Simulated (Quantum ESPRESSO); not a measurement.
# Energy-loss spectra of LiH at finite momentum

What would EELS show for LiH at finite q? The cell comes from an older database entry, whose edges can differ from later determinations, mostly by under a per cent.

Main program and level: Quantum ESPRESSO 7.5; DFT, PBE, plane waves with norm-conserving potentials (PseudoDojo), scalar-relativistic, Liouville-Lanczos linear response at finite momentum transfer.

The database entry behind the starting cell differs from later determinations by our own check (the deuteride, about 0.2 % short), so it need not match the best structure at ambient conditions.

**1. Set-up**

It takes space group Fm-3m (No. 225, cubic). The conventional cell has a = 4.074 Å, b = 4.074 Å, c = 4.074 Å, α = 90.00°, β = 90.00°, γ = 90.00°. Li has 6 H at 2.04 Å nearest. Nearest to H lie 6 Li at 2.04 Å. Farther neighbours are not listed.

**2. Ground state**

The self-consistent density comes first; it also tells whether there is a gap, which decides the occupations and the need for a Drude term.

This step: DFT, PBE, plane waves with norm-conserving potentials (PseudoDojo), scalar-relativistic, ground state (Quantum ESPRESSO 7.5).

Contents of scf.in:

```
&control
  calculation = 'scf'
  prefix = 'x'
  outdir = './tmp'
  pseudo_dir = './'
  verbosity = 'high'
/
&system
  ibrav = 0
  nat = 2
  ntyp = 2
  ecutwfc = 90
  occupations = 'smearing'
  smearing = 'fd'
  degauss = 0.003675
  nbnd = 6
/
&electrons
  conv_thr = 1e-09
  electron_maxstep = 100
/
ATOMIC_SPECIES
  Li 1.0 Li.upf
  H 1.0 H.upf
CELL_PARAMETERS angstrom
  0.000000000000 2.036750000000 2.036750000000
  2.036750000000 0.000000000000 2.036750000000
  2.036750000000 2.036750000000 0.000000000000
ATOMIC_POSITIONS crystal
  Li 0.000000000000 0.000000000000 0.000000000000
  H 0.500000000000 0.500000000000 0.500000000000
K_POINTS automatic
  9 9 9 0 0 0
```

Started as:

```
$ mpirun -n 4 pw.x -nk 4 -in scf.in
```

What it wrote:

```text
for quantum simulation of materials; please cite

     using ibrav=0 with symmetry is DISCOURAGED, use correct ibrav instead

     G-vector sticks info
     --------------------
     sticks:   dense  smooth     PW     G-vecs:    dense   smooth      PW
     Sum         745     745    223                13323    13323    2229

     Using Slab Decomposition

     bravais-lattice index     =            0
     lattice parameter (alat)  =       5.4432  a.u.
[...]
hartree contribution      =       3.28949437 Ry
     xc contribution           =      -4.10593078 Ry
     ewald contribution        =      -6.80545381 Ry

     convergence has been achieved in   6 iterations

     XML data file, charge density, pseudopotentials, collected wavefunctions

                                        0.00s GPU  (     217 calls)

=------------------------------------------------------------------------------=
   JOB DONE.
=------------------------------------------------------------------------------=
[key lines of the parts left out:]
!    total energy              =     -15.63570648 Ry
the Fermi energy is     2.2159 ev
```

The job ended after 1.9 s (4 MPI ranks of Arm Neoverse V2, shared host; peak memory 0.05 GiB; 6.3 s of CPU time).

Numbers from this step:

```
total energy           : -15.64 Ry
gap on the k-mesh      : 3.303 eV
direct gap on the mesh : 3.303 eV
```

There is a gap, 3.30 eV on this mesh (points off the mesh can give less).

**3. Ground state with the final occupations**

The ground state once more, with the occupations that the first run showed to fit.

scf.in: that of step 2 with these lines changed.

```diff
@@ -12,6 +12,3 @@
   ecutwfc = 90
-  occupations = 'smearing'
-  smearing = 'fd'
-  degauss = 0.003675
-  nbnd = 6
+  occupations = 'fixed'
 /
```

Started as:

```
$ mpirun -n 4 pw.x -nk 4 -in scf.in
```

What it wrote:

```text
[banner, memory and clock lines left out]

     using ibrav=0 with symmetry is DISCOURAGED, use correct ibrav instead

     G-vector sticks info

     bravais-lattice index     =            0
     lattice parameter (alat)  =       5.4432  a.u.
     unit-cell volume          =     114.0354 (a.u.)^3
     number of atoms/cell      =            2
     number of atomic types    =            2
     number of electrons       =         4.00
     number of Kohn-Sham states=            2
[...]
!    total energy              =     -15.63570648 Ry
     estimated scf accuracy    <          1.3E-10 Ry

     The total energy is the sum of the following terms:
     one-electron contribution =      -8.01381496 Ry
     hartree contribution      =       3.28949395 Ry
     xc contribution           =      -4.10593165 Ry
     ewald contribution        =      -6.80545381 Ry

     convergence has been achieved in   9 iterations

     XML data file, charge density, pseudopotentials, collected wavefunctions

                                        0.00s GPU  (     229 calls)
```

It took 1.3 s on 4 MPI ranks; peak memory 0.05 GiB; 4.8 s of CPU time.

**4. Loss function, TDDFT**

The inverse dielectric function at finite momentum is what electrons and inelastic X-rays measure.

This step: DFT, PBE, plane waves with norm-conserving potentials (PseudoDojo), scalar-relativistic, Liouville-Lanczos linear response at finite momentum transfer (Quantum ESPRESSO 7.5).

Contents of eels.in:

```
&lr_input
  prefix = 'x'
  outdir = './tmp'
  restart = .false.
/
&lr_control
  calculator = 'lanczos'
  itermax = 300
  q1 = 0.13753
  q2 = 0.0
  q3 = 0.0
  approximation = 'TDDFT'
  pseudo_hermitian = .true.
/
```

Contents of spectrum.in:

```
&lr_input
  prefix = 'x'
  outdir = './tmp'
  eels = .true.
  itermax0 = 300
  itermax = 20000
  extrapolation = 'osc'
  epsil = 0.02205
  units = 1
  start = 0.0
  end = 40
  increment = 0.08
/
```

Started as:

```
$ mpirun -n 4 turbo_eels.x -nk 4 -in eels.in
$ turbo_spectrum.x -in spectrum.in
```

What it wrote:

```text
[banner, memory and clock lines left out]

     IMPORTANT: XC functional enforced from input :
     Exchange-correlation= PBE
                           (   1   4   3   4   0   0   0)
     Any further DFT definition will be discarded

     G-vector sticks info

     I. Timrov, N. Vast, R. Gebauer, and S. Baroni,
     Electron energy loss and inelastic x-ray scattering cross sections
     from time-dependent density-functional perturbation theory
     Phys. Rev. B 88, 064301 (2013); ibid. 91, 139901 (2015).

     I. Timrov, N. Vast, R. Gebauer, and S. Baroni,
     to time-dependent density-functional perturbation theory
     Comp. Phys. Commun. 196, 460 (2015).

     O. Motornyi, N. Vast, I. Timrov, O. Baseggio, S. Baroni, and A. Dal Corso
     Electron energy loss spectroscopy of bulk gold with ultrasoft
     pseudopotentials and the Liouville-Lanczos method
     Phys. Rev. B  102, 035156 (2020).

     Using the TDDFT approximation

     Transferred momentum: q = (   0.13753   0.00000   0.00000  ) in units 2*pi/a

     G-vector sticks info

     bravais-lattice index     =            0
     lattice parameter (alat)  =       5.4432  a.u.
     unit-cell volume          =     114.0354 (a.u.)^3
     number of atoms/cell      =            2
     number of atomic types    =            2
     number of electrons       =         4.00
     number of Kohn-Sham states=            2
     kinetic-energy cutoff     =      90.0000  Ry
     charge density cutoff     =     360.0000  Ry
     Exchange-correlation= PBE
                           (   1   4   3   4   0   0   0)

     celldm(1)=   5.443166  celldm(2)=   0.000000  celldm(3)=   0.000000
     celldm(4)=   0.000000  celldm(5)=   0.000000  celldm(6)=   0.000000

     crystal axes: (cart. coord. in units of alat)
               a(1) = (   0.000000   0.707107   0.707107 )
               a(2) = (   0.707107   0.000000   0.707107 )
               a(3) = (   0.707107   0.707107   0.000000 )

     reciprocal axes: (cart. coord. in units 2 pi/alat)
               b(1) = ( -0.707107  0.707107  0.707107 )
               b(2) = (  0.707107 -0.707107  0.707107 )
               b(3) = (  0.707107  0.707107 -0.707107 )

     ./Li.upf
     Pseudo is Norm-conserving, Zval =  3.0
     Generated using ONCVPSP code by D. R. Hamann
     Using radial grid of 1944 points,  4 beta functions with:
                l(1) =   0
                l(2) =   0
                l(3) =   1
                l(4) =   1

     ./H.upf
     Pseudo is Norm-conserving, Zval =  1.0
     Generated using ONCVPSP code by D. R. Hamann
     Using radial grid of 1166 points,  3 beta functions with:
                l(1) =   0
                l(2) =   0
                l(3) =   1

     atomic species   valence    mass     pseudopotential
     Li                3.00     1.00000     Li( 1.00)
     H                 1.00     1.00000     H ( 1.00)

     48 Sym. Ops., with inversion, found

   Cartesian axes

     site n.     atom                  positions (alat units)
         1        Li     tau(   1) = (   0.0000000   0.0000000   0.0000000  )
         2        H      tau(   2) = (   0.7071068   0.7071068   0.7071068  )

     number of k points=   270

     Number of k-points >= 100: set verbosity='high' to print them.

     Dense  grid:    13323 G-vectors     FFT dimensions: (  36,  36,  36)

     The potential is recalculated from file :

     Starting wfcs are    3 atomic wfcs

     Band Structure Calculation
     Davidson diagonalization with overlap

     ethr =  1.00E-11,  avg # of iterations =  9.2

     End of band structure calculation

     Number of k-points >= 100: set verbosity='high' to print the bands.

     highest occupied level (ev):     0.3307

     XML data file, pseudopotentials, collected wavefunctions

     bravais-lattice index     =            0
     lattice parameter (a_0)   =       5.4432  a.u.
     unit-cell volume          =     114.0354 (a.u.)^3
     number of atoms/cell      =            2
     number of atomic types    =            2
     kinetic-energy cut-off    =      90.0000  Ry
     charge density cut-off    =     360.0000  Ry
     Exchange-correlation= PBE
                           (   1   4   3   4   0   0   0)

     celldm(1)=    5.44317  celldm(2)=    0.00000  celldm(3)=    0.00000
     celldm(4)=    0.00000  celldm(5)=    0.00000  celldm(6)=    0.00000

     crystal axes: (cart. coord. in units of a_0)
               a(1) = (  0.0000  0.7071  0.7071 )
               a(2) = (  0.7071  0.0000  0.7071 )
               a(3) = (  0.7071  0.7071  0.0000 )

     reciprocal axes: (cart. coord. in units 2 pi/a_0)
               b(1) = ( -0.7071  0.7071  0.7071 )
               b(2) = (  0.7071 -0.7071  0.7071 )
               b(3) = (  0.7071  0.7071 -0.7071 )

     Atoms inside the unit cell:

   Cartesian axes

     site n.  atom      mass           positions (a_0 units)
        1     Li      1.0000   tau( 1) = (    0.00000    0.00000    0.00000  )
        2     H       1.0000   tau( 2) = (    0.70711    0.70711    0.70711  )

      8 Sym.Ops. (no q -> -q+G )

                                    s                        frac. trans.

      isym =  1     identity

 cryst.   s( 1) = (     1          0          0      )
                  (     0          1          0      )
                  (     0          0          1      )

 cart.    s( 1) = (  1.0000000 -0.0000000  0.0000000 )
                  ( -0.0000000  1.0000000  0.0000000 )
                  ( -0.0000000  0.0000000  1.0000000 )

 cryst.   s( 2) = (    -1          0          0      )
                  (    -1          0          1      )
                  (    -1          1          0      )

 cart.    s( 2) = (  1.0000000  0.0000000 -0.0000000 )
                  ( -0.0000000 -1.0000000 -0.0000000 )
                  ( -0.0000000 -0.0000000 -1.0000000 )

 cryst.   s( 3) = (     0         -1          1      )
                  (     0          0          1      )
                  (    -1          0          1      )

 cart.    s( 3) = (  1.0000000 -0.0000000 -0.0000000 )
                  ( -0.0000000 -0.0000000  1.0000000 )
                  ( -0.0000000 -1.0000000  0.0000000 )

 cryst.   s( 4) = (     0          1         -1      )
                  (    -1          1          0      )
                  (     0          1          0      )

 cart.    s( 4) = (  1.0000000  0.0000000  0.0000000 )
                  ( -0.0000000  0.0000000 -1.0000000 )
                  ( -0.0000000  1.0000000 -0.0000000 )

 cryst.   s( 5) = (     0         -1          1      )
[...]
cart.    s( 5) = (  1.0000000 -0.0000000 -0.0000000 )
[...]
cryst.   s( 6) = (     0          1         -1      )
[...]
cart.    s( 6) = (  1.0000000  0.0000000  0.0000000 )
[...]
cryst.   s( 7) = (    -1          0          0      )
                  (    -1          1          0      )
                  (    -1          0          1      )

 cart.    s( 7) = (  1.0000000 -0.0000000  0.0000000 )
                  ( -0.0000000 -0.0000000 -1.0000000 )
                  ( -0.0000000 -1.0000000 -0.0000000 )

 cryst.   s( 8) = (     1          0          0      )
                  (     0          0          1      )
                  (     0          1          0      )

 cart.    s( 8) = (  1.0000000  0.0000000 -0.0000000 )
                  ( -0.0000000  0.0000000  1.0000000 )
                  ( -0.0000000  1.0000000  0.0000000 )

     G cutoff =  270.1755  (  13323 G-vectors)     FFT grid: ( 36, 36, 36)
     number of k points=   270
                       cart. coord. in units 2pi/a_0
        k(    1) = (   0.0000000   0.0000000   0.0000000), wk =   0.0027435
        k(    2) = (   0.1375300   0.0000000   0.0000000), wk =   0.0000000
        k(    3) = (   0.0785674   0.0785674  -0.0785674), wk =   0.0109739
        k(    4) = (   0.2160974   0.0785674  -0.0785674), wk =   0.0000000
        k(    5) = (   0.1571348   0.1571348  -0.1571348), wk =   0.0109739
        k(    6) = (   0.2946648   0.1571348  -0.1571348), wk =   0.0000000
        k(    7) = (   0.2357023   0.2357023  -0.2357023), wk =   0.0109739
        k(    8) = (   0.3732323   0.2357023  -0.2357023), wk =   0.0000000
        k(    9) = (   0.3142697   0.3142697  -0.3142697), wk =   0.0109739
        k(   10) = (   0.4517997   0.3142697  -0.3142697), wk =   0.0000000
        k(   11) = (   0.1571348  -0.0000000   0.0000000), wk =   0.0027435
        k(   12) = (   0.2946648  -0.0000000   0.0000000), wk =   0.0000000
        k(   13) = (   0.2357023   0.0785674  -0.0785674), wk =   0.0109739
        k(   14) = (   0.3732323   0.0785674  -0.0785674), wk =   0.0000000
        k(   15) = (   0.3142697   0.1571348  -0.1571348), wk =   0.0109739
        k(   16) = (   0.4517997   0.1571348  -0.1571348), wk =   0.0000000
[...]
k(  263) = (   0.7071068   0.3928371  -0.0785674), wk =   0.0219479
        k(  264) = (   0.8446368   0.3928371  -0.0785674), wk =   0.0000000
        k(  265) = (   0.0785674   0.7071068  -0.3928371), wk =   0.0109739
        k(  266) = (   0.2160974   0.7071068  -0.3928371), wk =   0.0000000
        k(  267) = (  -0.3928371   0.7071068  -0.0785674), wk =   0.0109739
        k(  268) = (  -0.2553071   0.7071068  -0.0785674), wk =   0.0000000
        k(  269) = (   0.3928371   0.7071068   0.0785674), wk =   0.0109739
        k(  270) = (   0.5303671   0.7071068   0.0785674), wk =   0.0000000

     ./Li.upf
     Pseudo is Norm-conserving, Zval =  3.0
     Generated using ONCVPSP code by D. R. Hamann
     Using radial grid of 1944 points,  4 beta functions with:
                l(1) =   0
                l(2) =   0
                l(3) =   1
                l(4) =   1

     ./H.upf
     Pseudo is Norm-conserving, Zval =  1.0
     Generated using ONCVPSP code by D. R. Hamann
     Using radial grid of 1166 points,  3 beta functions with:
                l(1) =   0
                l(2) =   0
                l(3) =   1

     LANCZOS LINEAR-RESPONSE SPECTRUM CALCULATION

     Using the pseudo-Hermitian Lanczos algorithm

     Number of Lanczos iterations =    300

     Lanczos iteration:      1
     alpha(00000001)=  0.000000
     beta (00000001)=  0.230994
     gamma(00000001)=  0.230994
     z1=       1  0.000000000000000E+00  0.000000000000000E+00

     Lanczos iteration:      2
     alpha(00000002)=  0.000000
     beta (00000002)=  8.116332
     gamma(00000002)=  8.116332
     z1=       1  0.284604141135990E-01  0.978241667516857E-18

     Lanczos iteration:      3
     alpha(00000003)=  0.000000
     beta (00000003)= 20.496702
     gamma(00000003)= 20.496702
     z1=       1  0.000000000000000E+00  0.000000000000000E+00

     Lanczos iteration:      4
     alpha(00000004)=  0.000000
     beta (00000004)= 37.687441
     gamma(00000004)= 37.687441
     z1=       1 -0.154784886621012E-01  0.604365026748735E-15

     Lanczos iteration:      5
     alpha(00000005)=  0.000000
     beta (00000005)= 59.696219
     gamma(00000005)= 59.696219
     z1=       1  0.000000000000000E+00  0.000000000000000E+00

     Lanczos iteration:      6
     alpha(00000006)=  0.000000
     beta (00000006)= 49.300628
     gamma(00000006)= 49.300628
     z1=       1  0.187423018792368E-01 -0.104924377358743E-14

     Lanczos iteration:      7
     alpha(00000007)=  0.000000
     beta (00000007)= 38.104925
     gamma(00000007)= 38.104925
     z1=       1  0.000000000000000E+00  0.000000000000000E+00

     Lanczos iteration:      8
     alpha(00000008)=  0.000000
     beta (00000008)= 47.918908
     gamma(00000008)= 47.918908
     z1=       1 -0.149038038078928E-01  0.125982786547986E-14

     Lanczos iteration:      9
     alpha(00000009)=  0.000000
     beta (00000009)= 52.457594
     gamma(00000009)= 52.457594
     z1=       1  0.000000000000000E+00  0.000000000000000E+00

     Lanczos iteration:     10
     alpha(00000010)=  0.000000
     beta (00000010)= 42.490768
     gamma(00000010)= 42.490768
     z1=       1  0.183997071412406E-01 -0.198729518923598E-14

[... 280 further cycles ...]
     Lanczos iteration:    291
     alpha(00000291)=  0.000000
     beta (00000291)= 45.971927
     gamma(00000291)= 45.971927
     z1=       1  0.000000000000000E+00  0.000000000000000E+00

     Lanczos iteration:    292
     alpha(00000292)=  0.000000
     beta (00000292)= 46.856858
     gamma(00000292)= 46.856858
     z1=       1 -0.346034235932196E-02 -0.217980403134181E-13

     Lanczos iteration:    293
     alpha(00000293)=  0.000000
     beta (00000293)= 45.883533
     gamma(00000293)= 45.883533
     z1=       1  0.000000000000000E+00  0.000000000000000E+00

     Lanczos iteration:    294
     alpha(00000294)=  0.000000
     beta (00000294)= 46.769550
     gamma(00000294)= 46.769550
     z1=       1  0.339478851087827E-02  0.208410411400626E-13

     Lanczos iteration:    295
     alpha(00000295)=  0.000000
     beta (00000295)= 45.931171
     gamma(00000295)= 45.931171
     z1=       1  0.000000000000000E+00  0.000000000000000E+00

     Lanczos iteration:    296
     alpha(00000296)=  0.000000
     beta (00000296)= 46.874251
     gamma(00000296)= 46.874251
     z1=       1 -0.332648753888810E-02 -0.198617014024882E-13

     Lanczos iteration:    297
     alpha(00000297)=  0.000000
     beta (00000297)= 45.927100
     gamma(00000297)= 45.927100
     z1=       1  0.000000000000000E+00  0.000000000000000E+00

     Lanczos iteration:    298
     alpha(00000298)=  0.000000
     beta (00000298)= 46.682502
     gamma(00000298)= 46.682502
     z1=       1  0.327265929981748E-02  0.189599689570745E-13

     Lanczos iteration:    299
     alpha(00000299)=  0.000000
     beta (00000299)= 46.144238
     gamma(00000299)= 46.144238
     z1=       1  0.000000000000000E+00  0.000000000000000E+00

     Lanczos iteration:    300
     alpha(00000300)=  0.000000
     beta (00000300)= 46.481874
     gamma(00000300)= 46.481874
     z1=       1 -0.324888730455916E-02 -0.182270036634005E-13
     End of Lanczos iterations

     Finished linear response calculation...

                                        0.00s GPU  (     150 calls)
                                        0.00s GPU  (    5100 calls)

     US routines

     EELS routines
                                        0.00s GPU  (     150 calls)
```

The job ended after 33 s (4 MPI ranks; peak memory 0.08 GiB; 2.2 min of CPU time).

This step gave:

```
f-sum rule violated by                                    : 54.21 %
centre of weight of the strongest loss peak in the window : 15.14 eV
```

(Part 1 of 2 ends here.)

[Machine, clock, banner and «Message from routine» lines are left out of the logs.]

[Logs are printed without paths, hosts, clocks, repeated set-up lines and the standing remarks that a program may print on its own settings, such as how far it seeks lower states.]

[Hosts, paths, dates, database ids (printed as entryN), source tags and the programs' standing remarks are cut or masked in the printed files.]
